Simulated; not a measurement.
**Where Cd_Al puts its levels in the gap of Al2O3 (R-3c)**

Aim: at which Fermi levels does Cd_Al in Al2O3 (R-3c) change its charge? The model is a cell of 80 host atoms with 1 Al taken out and 1 Cd put in.

Program: an electronic-structure code. Level of theory: place-levels on PBEsol runs: charge-transition levels and formation energies with image-charge correction and potential alignment at the atomic sites; PAW set soft_1. Results are calculated unless marked as measured.

**Measured values to reproduce.**

“Multi-petahertz electron interference in Cr:Al2O3 solid-state material” (2018, pmc:5906618) quotes from earlier work for Al2O3, alpha (corundum) (high-purity reference sample): band gap (optical band gap of host from absorption) 8.7 eV [literature value quoted for a high-purity sample; optical absorption edge, temperature …].

### Step 1. The starting structure

The cell holds 80 atoms: 31 Al, 1 Cd and 48 O. Its edges and angles: a = 10.278 Å, b = 10.278 Å, c = 10.278 Å, α = 55.3°, β = 55.3°, γ = 55.3°. It derives from Al2O3 (space group R-3c). Nearest the centre at fractional (0.426, 0.426, 0.426): Cd2 at 0.00 Å, O49 at 1.86 Å, O20 at 1.86 Å, O26 at 1.86 Å, O47 at 1.97 Å, O25 at 1.97 Å, O18 at 1.97 Å, Al1 at 2.66 Å.

The host's dielectric constants go in as inputs: (3.29, 3.29, 3.26) for the electrons alone, (9.66, 9.66, 11.75) with the ions, from a response run on this crystal (DFPT, PBEsol) at that run's own cell.

The cell's shortest repeat is 9.5 Å.

### Step 2. The runs of each charge state

Levels follow from differences of total energies between charge states, each relaxed by itself.

Each atom starts 0.05 Å or so off its site in a random direction: a symmetric start keeps its symmetry, and would miss off-centre moves and Jahn–Teller distortions. Forces are taken at one point at (¼, ¼, ¼). The cell holds 1 electron more than the neutral one, with a uniform background that keeps it neutral on the whole.

The sampling was tested on the host first: at the k-points planned (1x1x1 shifted 0.25 0.25 0.25) its energy lies 0.004 eV an atom from the dense-mesh value, under the bound of 0.02 eV set for this test; that bounds the host's error, not the defect's.

One of the inputs; charge, spin and start change from state to state.

Contents of qm1.relax/input.yaml:

```yaml
crystal:
  lattice:
    - [4.77330533, 2.75586912, 8.67524507]
    - [-4.77330533, 2.75586912, 8.67524507]
    - [0.0, -5.51173823, 8.67524507]
  atoms:
    - { symbol: Al, position: [0.3239766, 0.3239766, 0.3239766] }
    - { symbol: Cd, position: [0.4260234, 0.4260234, 0.4260234] }
[... 8 atom lines left out ...]
    - { symbol: Al, position: [0.3239766, 0.3239766, 0.8239766] }
[... 4 atom lines left out ...]
    - { symbol: O, position: [0.47208415, 0.125, 0.77791585] }
[... 1 atom line left out ...]
    - { symbol: O, position: [0.375, 0.22208415, 0.52791585] }
[... 1 atom line left out ...]
    - { symbol: O, position: [0.27791585, 0.47208415, 0.625] }
    - { symbol: Al, position: [0.3239766, 0.8239766, 0.3239766] }
[... 3 atom lines left out ...]
    - { symbol: O, position: [0.22208415, 0.52791585, 0.375] }
    - { symbol: O, position: [0.47208415, 0.625, 0.27791585] }
[... 2 atom lines left out ...]
    - { symbol: O, position: [0.125, 0.77791585, 0.47208415] }
[... 3 atom lines left out ...]
    - { symbol: Al, position: [0.0739766, 0.5739766, 0.5739766] }
[... 4 atom lines left out ...]
    - { symbol: O, position: [0.375, 0.72208415, 0.52791585] }
[... 2 atom lines left out ...]
    - { symbol: Al, position: [0.8239766, 0.3239766, 0.3239766] }
[... 5 atom lines left out ...]
    - { symbol: O, position: [0.52791585, 0.375, 0.22208415] }
[... 1 atom line left out ...]
    - { symbol: O, position: [0.625, 0.27791585, 0.47208415] }
    - { symbol: O, position: [0.77791585, 0.47208415, 0.125] }
[... 2 atom lines left out ...]
    - { symbol: Al, position: [0.5739766, 0.0739766, 0.5739766] }
[... 3 atom lines left out ...]
    - { symbol: O, position: [0.52791585, 0.375, 0.72208415] }
[... 5 atom lines left out ...]
    - { symbol: Al, position: [0.5739766, 0.5739766, 0.0739766] }
[... 1 atom line left out ...]
    - { symbol: O, position: [0.72208415, 0.52791585, 0.375] }
[... 14 atom lines left out ...]
    - { symbol: O, position: [0.77791585, 0.97208415, 0.625] }
  host:
    repeats: [2, 2, 2]
    atoms:
      - { symbol: Al, position: [0.6479532, 0.6479532, 0.6479532] }
      - { symbol: Al, position: [0.8520468, 0.8520468, 0.8520468] }
      # ... 8 more atoms of the perfect host
total_charge: -1
basis:
  ecutwfc: 420
  xc_grid: 2
hamiltonian:
  xc: pbesol
  pseudopotentials: { kind: paw, paw: { folder: soft_1 }, xc_functional: pbe }
kpoints:
  mp_grid: { grid: [1, 1, 1], shift: [0.25, 0.25, 0.25] }
scf:
  occupations: { method: fixed }
  max_iter: 100
output:
  forces: true
  charged_corrections:
    epsilon: [3.29, 3.29, 3.26]
    static_epsilon: [9.66, 9.66, 11.75]
    defect_position: [0.426023, 0.426023, 0.426023]
relax:
  f_tol: 0.02
  max_steps: 80
  random_displacement: { amplitude: 0.05, seed: 3971 }
checkpoint:
  write: "../qm1.relax.run"
  compress: false
  write_wavefunctions: true
  write_every: 100000
```

Run with:

```bash
$ dft run input.yaml --threads 4 --pin off --max-ram 7536MiB --backend cpu --events-out ev --progress --plain --runs-dir out
```

The relaxed structure is kept and the sampling changed to a 2×2×2 shifted mesh.

The run of this state that the levels use, under PBEsol:

Contents of qm1.point/input.yaml:

```yaml
crystal:
  checkpoint: "../qm1.relax.run"
  host: checkpoint
total_charge: -1
basis:
  ecutwfc: 420
  xc_grid: 2
hamiltonian:
  xc: pbesol
  pseudopotentials: { kind: paw, paw: { folder: soft_1 }, xc_functional: pbe }
kpoints:
  mp_grid: { grid: [2, 2, 2], shift: [0.5, 0.5, 0.5] }
scf:
  occupations: { method: fermi_dirac, width: 0.01 }
  max_iter: 100
output:
  forces: true
  eigenvalues: true
  charged_corrections:
    epsilon: [3.29, 3.29, 3.26]
    static_epsilon: [9.66, 9.66, 11.75]
    defect_position: [0.426023, 0.426023, 0.426023]
  eigenstates: { localisation: true }
  populations: true
  band_densities: [{ bands: [v1, v1] }, { bands: [c1, c1] }]
  write_density: true
  write_potential: true
  volumetric_format: npy
checkpoint:
  read: "../qm1.relax.run"
  write: "../qm1.point.run"
  compress: false
  write_wavefunctions: false
  write_every: 100000
```

Relaxations under PBEsol at one point at (¼, ¼, ¼); times on 4 threads of Arm Neoverse V1, shared host:

| charge | moment (μB) | occupations | outcome | steps | largest displacement against the far atoms (Å) | time |
| --- | --- | --- | --- | --- | --- | --- |
| −1 | 0 | fixed | converged | 6 | 0.30 | 85 s |
| 0 | 1 | fixed | converged | 6 | 0.26 | 2.5 min |
| +1 | 0 | fixed | converged | 6 | 0.24 | 66 s |
| +1 | 2 | fixed | converged | 5 | 0.23 | 1.8 min |

Single points under PBEsol at a 2×2×2 shifted mesh; times on 4 threads of Arm Neoverse V1, shared host:

| charge | moment (μB) | occupations | outcome | time |
| --- | --- | --- | --- | --- |
| −1 | 0 | fermi-dirac | converged | 71 s |
| 0 | 1 | fermi-dirac | converged | 2.8 min |
| +1 | 0 | fermi-dirac | converged | 68 s |
| +1 | 2 | fermi-dirac | converged | 2.8 min |

Distances (Å) from Cd2 to the nearest atoms after relaxation with PBEsol:

| charge | moment (μB) | 1. | 2. | 3. | 4. | 5. | 6. |
| --- | --- | --- | --- | --- | --- | --- | --- |
| −1 | 0 | O 2.04 | O 2.04 | O 2.04 | O 2.32 | O 2.32 | O 2.32 |
| 0 | 1 | O 2.05 | O 2.05 | O 2.05 | O 2.24 | O 2.24 | O 2.24 |
| +1 | 0 | O 2.05 | O 2.05 | O 2.05 | O 2.19 | O 2.19 | O 2.19 |
| +1 | 2 | O 2.04 | O 2.04 | O 2.04 | O 2.18 | O 2.18 | O 2.18 |

### Step 3. Placing the levels, PBEsol

A charged cell interacts with its images and the background, and its potential has another zero than the host's. place-levels removes the first by a point-charge model, screened by the static dielectric constant since the ions have relaxed around the charge, and the second by comparing potentials at atoms far from the defect.

The host is a run of the defect-free crystal in the same cutoffs, grids and k-points, so that basis and sampling errors cancel in part in the differences. The host is run in a cell of 10 atoms on a matching mesh. Its band edges are searched through the zone by a band path, so the gap is smaller than, or equal to, that on the mesh. Chemical potentials are energies per atom of Al (fcc) and Cd (hcp), run with the same functional and cutoff.

Contents of levels.point.yaml:

```yaml
host:
  run: host.point.run
states: [qm1.point.run, q0_M1.point.run, qp1.point.run, qp1_M2.point.run]
geometry_from:
  qm1.point.run: qm1.relax.run
  q0_M1.point.run: q0_M1.relax.run
  qp1.point.run: qp1.relax.run
  qp1_M2.point.run: qp1_M2.relax.run
  host.point.run: host.relax.run
chemical_potentials:
  Al:
    energy: -524.554572
    dataset: <sha256 of the dataset>
  Cd:
    energy: -8184.132561
    dataset: "<sha256 of the dataset>"
epsilon: [3.29, 3.29, 3.26]
static_epsilon: [9.66, 9.66, 11.75]
vertical:
  - { from: qm1.point.run, to: qm1.point_neutral.run }
  - { from: qp1.point.run, to: qp1.point_neutral.run }
  - { from: qp1_M2.point.run, to: qp1_M2.point_neutral.run }
```

Run with:

```bash
$ dft place-levels levels.point.yaml -- --threads 4 --pin off --max-ram 7536MiB
```

Numbers of over 12 decimals in the logs are rounded to 6 here.

Output:

```text
[... repeated set-up lines and file paths are left out, and long positions are rounded to six places ...]
(+1/0) 0.344 eV above the valence edge, 5.694 eV under the conduction edge
(0/-1) 0.955 eV above the valence edge, 5.083 eV under the conduction edge
formation energy of charge +1: +7.730 eV with the Fermi level at the valence edge
formation energy of charge 0: +8.074 eV with the Fermi level at the valence edge
formation energy of charge -1: +9.029 eV with the Fermi level at the valence edge
vertical -1 to 0: no energy, since no alignment is typed
  the change from vertical[0].from (qm1.point.run) to vertical[0].to (qm1.point_neutral.run): by its potential at epsilon [3.29, 3.29, 3.26] it stands at 0.452 0.452 0.451, with an rms radius of about 3.1 Å (1.8 1.8 1.8 Å across the planes of the cell's [...]
vertical +1 to 0: no energy, since no alignment is typed
  the change from vertical[1].from (qp1.point.run) to vertical[1].to (qp1.point_neutral.run): by its spins about the atoms it stands at 0.432 0.433 0.432, with an rms radius of about 3.0 Å (1.7 1.7 1.7 Å across the planes of the cell's vectors); [...]
vertical +1 to 0: no energy, since no alignment is typed
  the change from vertical[2].from (qp1_M2.point.run) to vertical[2].to (qp1_M2.point_neutral.run): by its potential at epsilon [3.29, 3.29, 3.26] it stands at 0.437 0.436 0.437, with an rms radius of about 3.0 Å (1.7 1.7 1.7 Å across the planes of the cell's [...]
  edges by pbesol, gap 6.038 eV; the host is sampled to repeats of 19.09 Å
  the defect's cells are sampled to repeats of 19.09 Å, like sampling
  charge +1: -51490.5167 eV with its correction of +0.496 eV, at epsilon [9.66, 9.66, 11.75], aligned at sites: +0.2671 eV, mean over 29 atomic sites at or beyond 4.77 Å from the defect at [0.4260, 0.4260, 0.4260], with +0.000000 for the charge's moments and [...]
  charge 0: +0.000 eV for its dipole among its images, +0.000 omitted
  states[1] (q0_M1.point.run): levels filled in part (TS 0.004 eV): its energy is of no whole electron's
  charge -1: -51474.2071 eV with its correction of -0.064 eV, at epsilon [9.66, 9.66, 11.75], aligned at sites: +0.2931 eV, mean over 29 atomic sites at or beyond 4.77 Å from the defect at [0.4260, 0.4260, 0.4260], with +0.000000 for the charge's moments and [...]
  charge +1: states[2] (qp1.point.run) stands 0.151 eV higher, with a moment of 0.00 μB against 2.00
  states[2] (qp1.point.run): levels filled in part (TS 0.008 eV): its energy is of no whole electron's
  of states[3] (qp1_M2.point.run): it parts from the run at its places by a charge that spreads by about 1.7 Å along one vector (1.4 Å or more is wide), by its potential at epsilon [3.29, 3.29, 3.26], taken for that of held ions (one typed too small widens [...]
  of states[1] (q0_M1.point.run): its alignment with the host at atomic sites is doubtful: the mean over the far sites moves by -0.0558 eV from their farther parts to their nearer, more than 0.05 eV. [...]
  of states[0] (qm1.point.run): it parts from the run at its places by a charge that spreads by about 1.8 Å along one vector (1.4 Å or more is wide), by its potential at epsilon [3.29, 3.29, 3.26], taken for that of held ions (one typed too small widens it), [...]
  of states[2] (qp1.point.run): it parts from the run at its places by a charge that spreads by about 1.7 Å along one vector (1.4 Å or more is wide), by the spins about the atoms, where the cell does not tell a trapped carrier from a band state. [...]
  of vertical[0].from (qm1.point.run): its displacements don't fall off away from the defect: farther atoms stand 0.013 Å off the host's places. [...]
  vertical[0].to (qm1.point_neutral.run): levels filled in part (TS 0.004 eV): its energy is of no whole electron's
  of vertical[0].to (qm1.point_neutral.run): its displacements don't fall off away from the defect: farther atoms stand 0.013 Å off the host's places. [...]
  vertical[1].from (qp1.point.run): levels filled in part (TS 0.008 eV): its energy is of no whole electron's
  of vertical[1].from (qp1.point.run): it parts from the run at its places by a charge that spreads by about 1.7 Å along one vector (1.4 Å or more is wide), by the spins about the atoms, where the cell does not tell a trapped carrier from a band state. [...]
  vertical[1].to (qp1.point_neutral.run): levels filled in part (TS 0.005 eV): its energy is of no whole electron's
  of vertical[2].from (qp1_M2.point.run): it parts from the run at its places by a charge that spreads by about 1.7 Å along one vector (1.4 Å or more is wide), by its potential at epsilon [3.29, 3.29, 3.26], taken for that of held ions (one typed too small [...]
  vertical[2].to (qp1_M2.point_neutral.run): levels filled in part (TS 0.005 eV): its energy is of no whole electron's
  of vertical[2].to (qp1_M2.point_neutral.run): it set out from the moments of a save, which an earlier run chose (saved_moments_taken)
```

The job ended after 0.5 s (4 threads of Arm Neoverse V1, shared host).

[end of part 1 of 2]

[Logs are printed without paths, hosts, clocks, repeated set-up lines and the standing remarks that a program may print on its own settings, such as how far it seeks lower states.]

[Hosts, paths, dates, database ids (printed as entryN), source tags and the programs' standing remarks are cut or masked in the printed files.]

[Where a table of states has a column of steps, it counts the stored structures, which are thinned; the runs took as many ionic steps or more.]

[A defect's name tells the site on which it was built; relaxed atoms can leave that site.]

[For some hosts the program warned that the k-mesh of the response run may be too coarse for force constants and the static dielectric constant; such warnings are not shown here.]
